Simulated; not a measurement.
## Optical response of WI2O2

What colour and refractive index does WI2O2 have at this level of theory?

Main program and level: unnamed code; DFT, PBE, plane-wave PAW, default files, scalar-relativistic, independent-particle optical response without local fields.

## Step 1: The structure

The structure is orthorhombic, space group Immm (No. 71). The conventional cell has a = 3.748 Å, b = 3.905 Å, c = 16.628 Å, α = 90.00°, β = 90.00°, γ = 90.00°. Nearest to W lie 4 O at 1.87 to 1.95 Å and 2 I at 2.67 Å. I has 1 W at 2.67 Å nearest. O has 2 W at 1.87 Å nearest. Nearest to O lie 2 W at 1.95 Å. Farther neighbours and most contacts between anions are not listed.

## Step 2: Ground state and bands

The self-consistent density comes first; it also tells whether there is a gap, which decides the occupations and the need for a Drude term.

This step: DFT, PBE, plane-wave PAW, default files, scalar-relativistic, ground state.

input.yaml

```yaml
crystal:
  lattice:
    - [-1.8742, 1.95245, 8.31415]
    - [1.8742, -1.95245, 8.31415]
    - [1.8742, 1.95245, -8.31415]
  atoms:
    - { symbol: W, position: [0.0, 0.0, 0.0] }
    - { symbol: I, position: [0.83928, 0.83928, 0.0] }
    - { symbol: I, position: [0.16072, 0.16072, 0.0] }
    - { symbol: O, position: [0.0, 0.5, 0.5] }
    - { symbol: O, position: [0.5, 0.0, 0.5] }
kpoints:
  mp_grid: { grid: [9, 9, 9] }
  band_path:
    path:
      - [[0.0, 0.0, 0.0], [-0.26270387, 0.26270387, 0.26270387], [-0.49891705, 0.49891705, 0.02649069], [-0.5, 0.5, 0.0], [-0.75, 0.25, 0.25], [-0.5, 0.0, 0.5], [-0.73729613, -0.26270387, 0.73729613], [-0.5, -0.5, 0.5], [0.0, 0.0, 0.0], [-0.26378682, 0.26378682, -0.26378682], [-0.5, 0.0, 0.0], [-0.75, 0.25, 0.25]]
      - [[-0.50108295, 0.50108295, -0.02649069], [-0.26378682, 0.26378682, -0.26378682]]
      - [[-0.73621318, -0.26378682, 0.26378682], [-0.5, -0.5, 0.5]]
    npoints: 4
scf:
  occupations: { method: fermi_dirac, width: 0.05 }
  n_extra_bands: 9
hamiltonian:
  xc: pbe
  pseudopotentials: { kind: paw }
output:
  forces: true
  stress: true
  populations: true
  write_bands: true
```

The run is started by

```bash
$ dft run input.yaml --threads 4 --pin off --max-ram 8192MiB --backend cpu --events-out ev --progress --plain --runs-dir out
```

Numbers of over 12 decimals in the logs are rounded to 6 here.

Log:

```text
basis.fft_grid_basis auto: the FFT boxes are laid along the combinations [[1, 0, 1], [0, 1, 1], [0, 0, 1]] of the cell's own vectors, 3.905, 3.748 and 8.744 Å long. The dense box has 27×27×60 points. Along the cell's own vectors, as sized, it would have 60×60×60, 4.94 times as many. Of the 8 symmetry operations that the crystal satisfies within crystal.symmetry.tolerance (time reversal apart; of a slab, those that ke [...]
scf.n_extra_bands = 9 over 30 filled bands (N_el = 60.0): the run solves 39 bands
Engine: dft, x86_64-unknown-linux-gnu
Pseudopotentials: kind: paw
Pseudopotential: W, paw, valence charge 14, recommended cutoff 420 eV (normal), W.paw
Pseudopotential: I, paw, valence charge 17, recommended cutoff 420 eV (normal), I.paw
Pseudopotential: O, paw, valence charge 6, recommended cutoff 420 eV (normal), O.paw
Functional definition: PBE
  parameter kappa = 0.804
  parameter beta = 0.066725
  exchange = pbe_x(kappa = kappa, mu = beta*pi^2/3)
  correlation = pbe_c(beta = beta)
Crystal: 5 atoms, lattice volume = 121.695 Å³
Basis set: ecut = 420 eV, 2383 PW (Γ), FFT grids on a1+a3, a2+a3, a3, exchange–correlation on 54×54×120 points (8 copies of the dense FFT grid, shifted against one another)
Bands: 39, of which v1, the nominal top of the filled ones, is band 30 counted from 1 (29 counted from 0)
Symmetry: 8 space group operations
Space group: Immm (ITA 71), of the structure as read, at distance tolerance 5.0e-5 Å
k-points: 125 of 729
Non-local potential: W, projectors of the file, l = 0: 3, l = 1: 2, l = 2: 2, l = 3: 1
Non-local potential: I, projectors of the file, l = 0: 2, l = 1: 2, l = 2: 2, l = 3: 2
Non-local potential: O, projectors of the file, l = 0: 2, l = 1: 2, l = 2: 1
PAW form: soft (Blöchl's): semilocal exchange-correlation on the pseudo side does not see the compensation charge
PAW one-centre angular grid: W, 590 points (default); XC on 64 Gauss nodes
PAW one-centre angular grid: I, 590 points (default); XC on 64 Gauss nodes
PAW one-centre angular grid: O, 110 points (default); XC on 64 Gauss nodes
Initial density: superposition of atomic densities (neutral atoms: chi_scale 0, normalization atom), corrected by the library's trained network
Initial wavefunctions: pseudopotential atomic-orbital guess
Functional: x = pbe(κ = 0.804, μ = 0.219515), c = pbe(β = 0.066725)
SCF iter   1: F=—  HF=-26546.705970 eV  |F-HF|=—  |Δ(HF+E_count)|=         —  Δρ=5.25e-3  dr2=1.41e-1  ethr=1.77e-3  ⟨swp⟩=7.2  Hψ=22509  notcnv=0  defer=102
preconditioner: auto → LDOS  [insulator: Δε(μ)=0.196 eV  Ē_g=11.506 eV  σ=0.050 eV  W_gap=0.50  n_scr=26 (ndim 8)  ℏωp=19.0 eV  f_vac=0.100  D(μ)=0.39/eV (n_scr^D=2)  ε∞_Penn≈3.7  β→1.0]
SCF iter   2: F=—  HF=-26547.077314 eV  |F-HF|=—  |Δ(HF+E_count)|=   3.71e-1  Δρ=2.39e-2  dr2=3.96e0  ethr=2.35e-4  ⟨swp⟩=4.7  Hψ=12029  notcnv=0  defer=347  recentre
SCF iter   3: F=—  HF=-26546.694036 eV  |F-HF|=—  |Δ(HF+E_count)|=   3.83e-1  Δρ=3.18e-3  dr2=4.01e-2  ethr=2.35e-4  ⟨swp⟩=5.0  Hψ=11643  notcnv=0  defer=239
SCF iter   4: F=—  HF=-26546.690229 eV  |F-HF|=—  |Δ(HF+E_count)|=   3.81e-3  Δρ=1.50e-3  dr2=2.96e-3  ethr=6.68e-5  ⟨swp⟩=2.0  Hψ=6045  notcnv=0  defer=271
SCF iter   5: F=—  HF=-26546.689698 eV  |F-HF|=—  |Δ(HF+E_count)|=   5.31e-4  Δρ=3.16e-4  dr2=2.53e-4  ethr=4.93e-6  ⟨swp⟩=2.0  Hψ=6015  notcnv=0  defer=271
SCF iter   6: F=—  HF=-26546.689646 eV  |F-HF|=—  |Δ(HF+E_count)|=   5.24e-5  Δρ=1.47e-4  dr2=1.39e-5  ethr=4.22e-7  ⟨swp⟩=2.2  Hψ=6261  notcnv=0  defer=271
SCF iter   7: F=—  HF=-26546.689518 eV  |F-HF|=—  |Δ(HF+E_count)|=   1.28e-4  Δρ=4.89e-5  dr2=2.00e-6  ethr=2.31e-8  ⟨swp⟩=2.0  Hψ=6292  notcnv=0  defer=272
SCF iter   8: F=—  HF=-26546.689519 eV  |F-HF|=—  |Δ(HF+E_count)|=   6.54e-7  Δρ=1.43e-5  dr2=1.95e-7  ethr=3.34e-9  ⟨swp⟩=2.0  Hψ=6097  notcnv=0  defer=272
SCF iter   9: F=-26546.689519 eV  HF=-26546.689519 eV  |F-HF|=2.06e-8  |Δ(HF+E_count)|=   4.60e-8  Δρ=6.87e-6  dr2=5.21e-8  ethr=1.67e-10  ⟨swp⟩=12.6  Hψ=22995  notcnv=0
SCF 1 converged in 9 iterations: F = -26546.689519 eV  dr2 = 5.21e-8
  greatest PAW one-centre occupation: 1.000 electrons in one spin orbital (limit 2), on the W atom at site 0 (counted from 0), in its partial waves of l = 0
NSCF: frozen V_eff on 55 k-points
SCF converged after 9 iterations
Free energy (F): -26546.689519 eV
Harris-Foulkes:  -26546.689519 eV  (|F-HF|=2.06e-8)
Internal energy: -26546.682736 eV  (E = F + TS)
E sigma→0 (E₀):  -26546.686127 eV
Entropy (-TS):   -0.006783 eV (-1.357 meV/atom)
Fermi energy:    7.124211 eV
--- Per-component energies (eV) ---
  E_band       = -1064.389358
  E_kinetic    = 1172.427324
  E_local      = -6491.026210  (includes V_loc(G=0)·N_el)
  E_nonlocal   = -87.787992
  E_hartree    = 3024.015345
  E_xc         = -667.421437
  E_vxc        = -679.824261  (∫ρ·V_xc dr)
  E_paw        = -18509.054244  (= ΣΔE_a)
  E_vpaw       = -1026.220193  (= ΣTr[D̂ρ^β])
  E_aug_tail   = 0.004940  (compensation charges beyond the density's cutoff)
  E_ewald      = -4987.840462
  E_smearing   = -0.006783  (= −TS)
  E_closure    = 0.000000  (closes the sum)
  Σ components = -26546.689519   (vs F -26546.689519, Δ=0.00e0)
--- Forces (eV/Å), atoms counted from 1 ---
  atom   1  W      0.00000000     0.00000000     0.00000000
  atom   2  I      0.00000000     0.00000000    -0.38998769
  atom   3  I      0.00000000     0.00000000     0.38998769
  atom   4  O      0.00000000     0.00000000     0.00000000
  atom   5  O      0.00000000     0.00000000     0.00000000
  max |Σ_I F_I| component: 5.55e-17 eV/Å
--- Stress (GPa, compression-positive) ---
        6.051692       0.000000       0.000000
        0.000000      -5.038111       0.000000
        0.000000       0.000000       4.708846
  P = ⅓ Tr σ = 1.9075 GPa (19.075 kbar)
--- Band table (eV; the first three rows and the last of 125) ---
  k-point 0: bands = [... 26 lower, 5.3593, 6.2505, 6.6290, 6.8036, 7.1241, 7.5087, 7.7098, 9.5003, ... 5 higher]
  k-point 1: bands = [... 26 lower, 5.7007, 6.0597, 6.4238, 6.6903, 7.5335, 7.5649, 7.7662, 9.6711, ... 5 higher]
  k-point 2: bands = [... 26 lower, 5.5331, 5.5887, 5.6492, 5.9592, 8.1559, 8.3889, 8.9587, 10.0387, ... 5 higher]
  k-point 124: bands = [... 26 lower, 5.3683, 6.0533, 6.1425, 6.2936, 7.1960, 7.9448, 7.9960, 10.3044, ... 5 higher]
--- Löwdin populations: 5 sites ---
  site symbol       q [e]
     0      W     12.6020
     1      I     17.0410
     2      I     17.0410
     3      O      6.5425
     4      O      6.5927
  spilling = 0.003011 (of n_electrons = 60.000000)
```

The job ended after 25 s (4 threads of Intel Xeon at 2.50GHz (Skylake/Cascade Lake), shared host; peak memory 0.76 GiB; 94 s of CPU time).

Read-outs, printed or worked out from the files:

```
free energy         : -26546.6895 eV
Fermi energy        : 7.124 eV
electrons           : 60
symmetry operations : 8
pressure            : 1.907 GPa
volume              : 121.7 Å³
gap on the path     : 0 eV
```

There are states at the Fermi level within the smearing, so the occupations stay smeared and the carriers get a Drude term. The cell is left with a pressure of 1.9 GPa and forces up to 0.39 eV/Å, as it stands unrelaxed at this level.

Electronic bands along the path, in eV, zero at the Fermi level; # counts the bands kept:

```
     point    #11    #12    #13    #14    #15   #16   #17   #18
         Γ  -1.76  -0.87  -0.49  -0.32   0.00  0.38  0.59  2.38
   halfway  -1.79  -1.74  -1.17  -0.21   0.57  1.57  1.59  2.62
         X  -2.74  -1.62  -1.37  -0.26   0.88  2.89  3.02  3.14
   halfway  -2.25  -1.74  -1.39  -1.00   1.17  2.91  3.42  3.57
         L  -2.17  -1.99  -1.64  -1.60   2.44  2.93  3.56  4.17
   halfway  -2.18  -2.00  -1.63  -1.60   2.45  2.95  3.56  4.19
         T  -2.18  -2.01  -1.62  -1.61   2.46  2.96  3.55  4.20
   halfway  -2.06  -2.01  -1.65  -1.62   2.46  2.95  3.54  4.20
         W  -2.01  -1.93  -1.73  -1.62   2.46  2.95  3.53  4.20
   halfway  -2.23  -1.89  -1.42  -1.08   1.26  2.90  3.49  3.60
         R  -2.48  -1.62  -1.43  -0.23   0.86  2.83  3.04  3.22
   halfway  -2.58  -1.62  -1.39  -0.24   0.87  2.86  3.04  3.18
        X1  -2.74  -1.62  -1.37  -0.26   0.88  2.89  3.02  3.14
   halfway  -1.99  -1.69  -1.02  -0.66   0.91  1.27  1.33  3.35
         Z  -1.78  -1.64  -0.88  -0.50  -0.49  0.85  1.04  3.04
   halfway  -1.71  -1.54  -0.63  -0.49  -0.29  0.66  0.86  2.79
         Γ  -1.76  -0.87  -0.49  -0.32   0.00  0.38  0.59  2.38
   halfway  -1.76  -1.66  -1.24   0.05   0.74  1.32  1.33  2.69
         Y  -2.67  -1.55  -1.36  -0.02   1.02  2.39  2.48  3.22
   halfway  -2.39  -1.55  -1.42  -0.01   1.00  2.39  2.49  3.23
         S  -2.22  -1.55  -1.50   0.00   0.99  2.37  2.49  3.27
   halfway  -2.16  -1.84  -1.48  -1.20   1.46  2.41  3.15  3.59
         W  -2.01  -1.93  -1.73  -1.62   2.46  2.95  3.53  4.20
jump to L1  -2.17  -1.99  -1.64  -1.60   2.44  2.93  3.56  4.17
   halfway  -2.21  -1.59  -1.47  -1.10   1.35  2.41  3.07  3.57
         Y  -2.67  -1.55  -1.36  -0.02   1.02  2.39  2.48  3.22
```

(Continued in part 2 of 2.)

[Logs are printed without paths, hosts, clocks, repeated set-up lines and the standing remarks that a program may print on its own settings, such as how far it seeks lower states.]

[Hosts, paths, dates, database ids (printed as entryN), source tags and the programs' standing remarks are cut or masked in the printed files.]
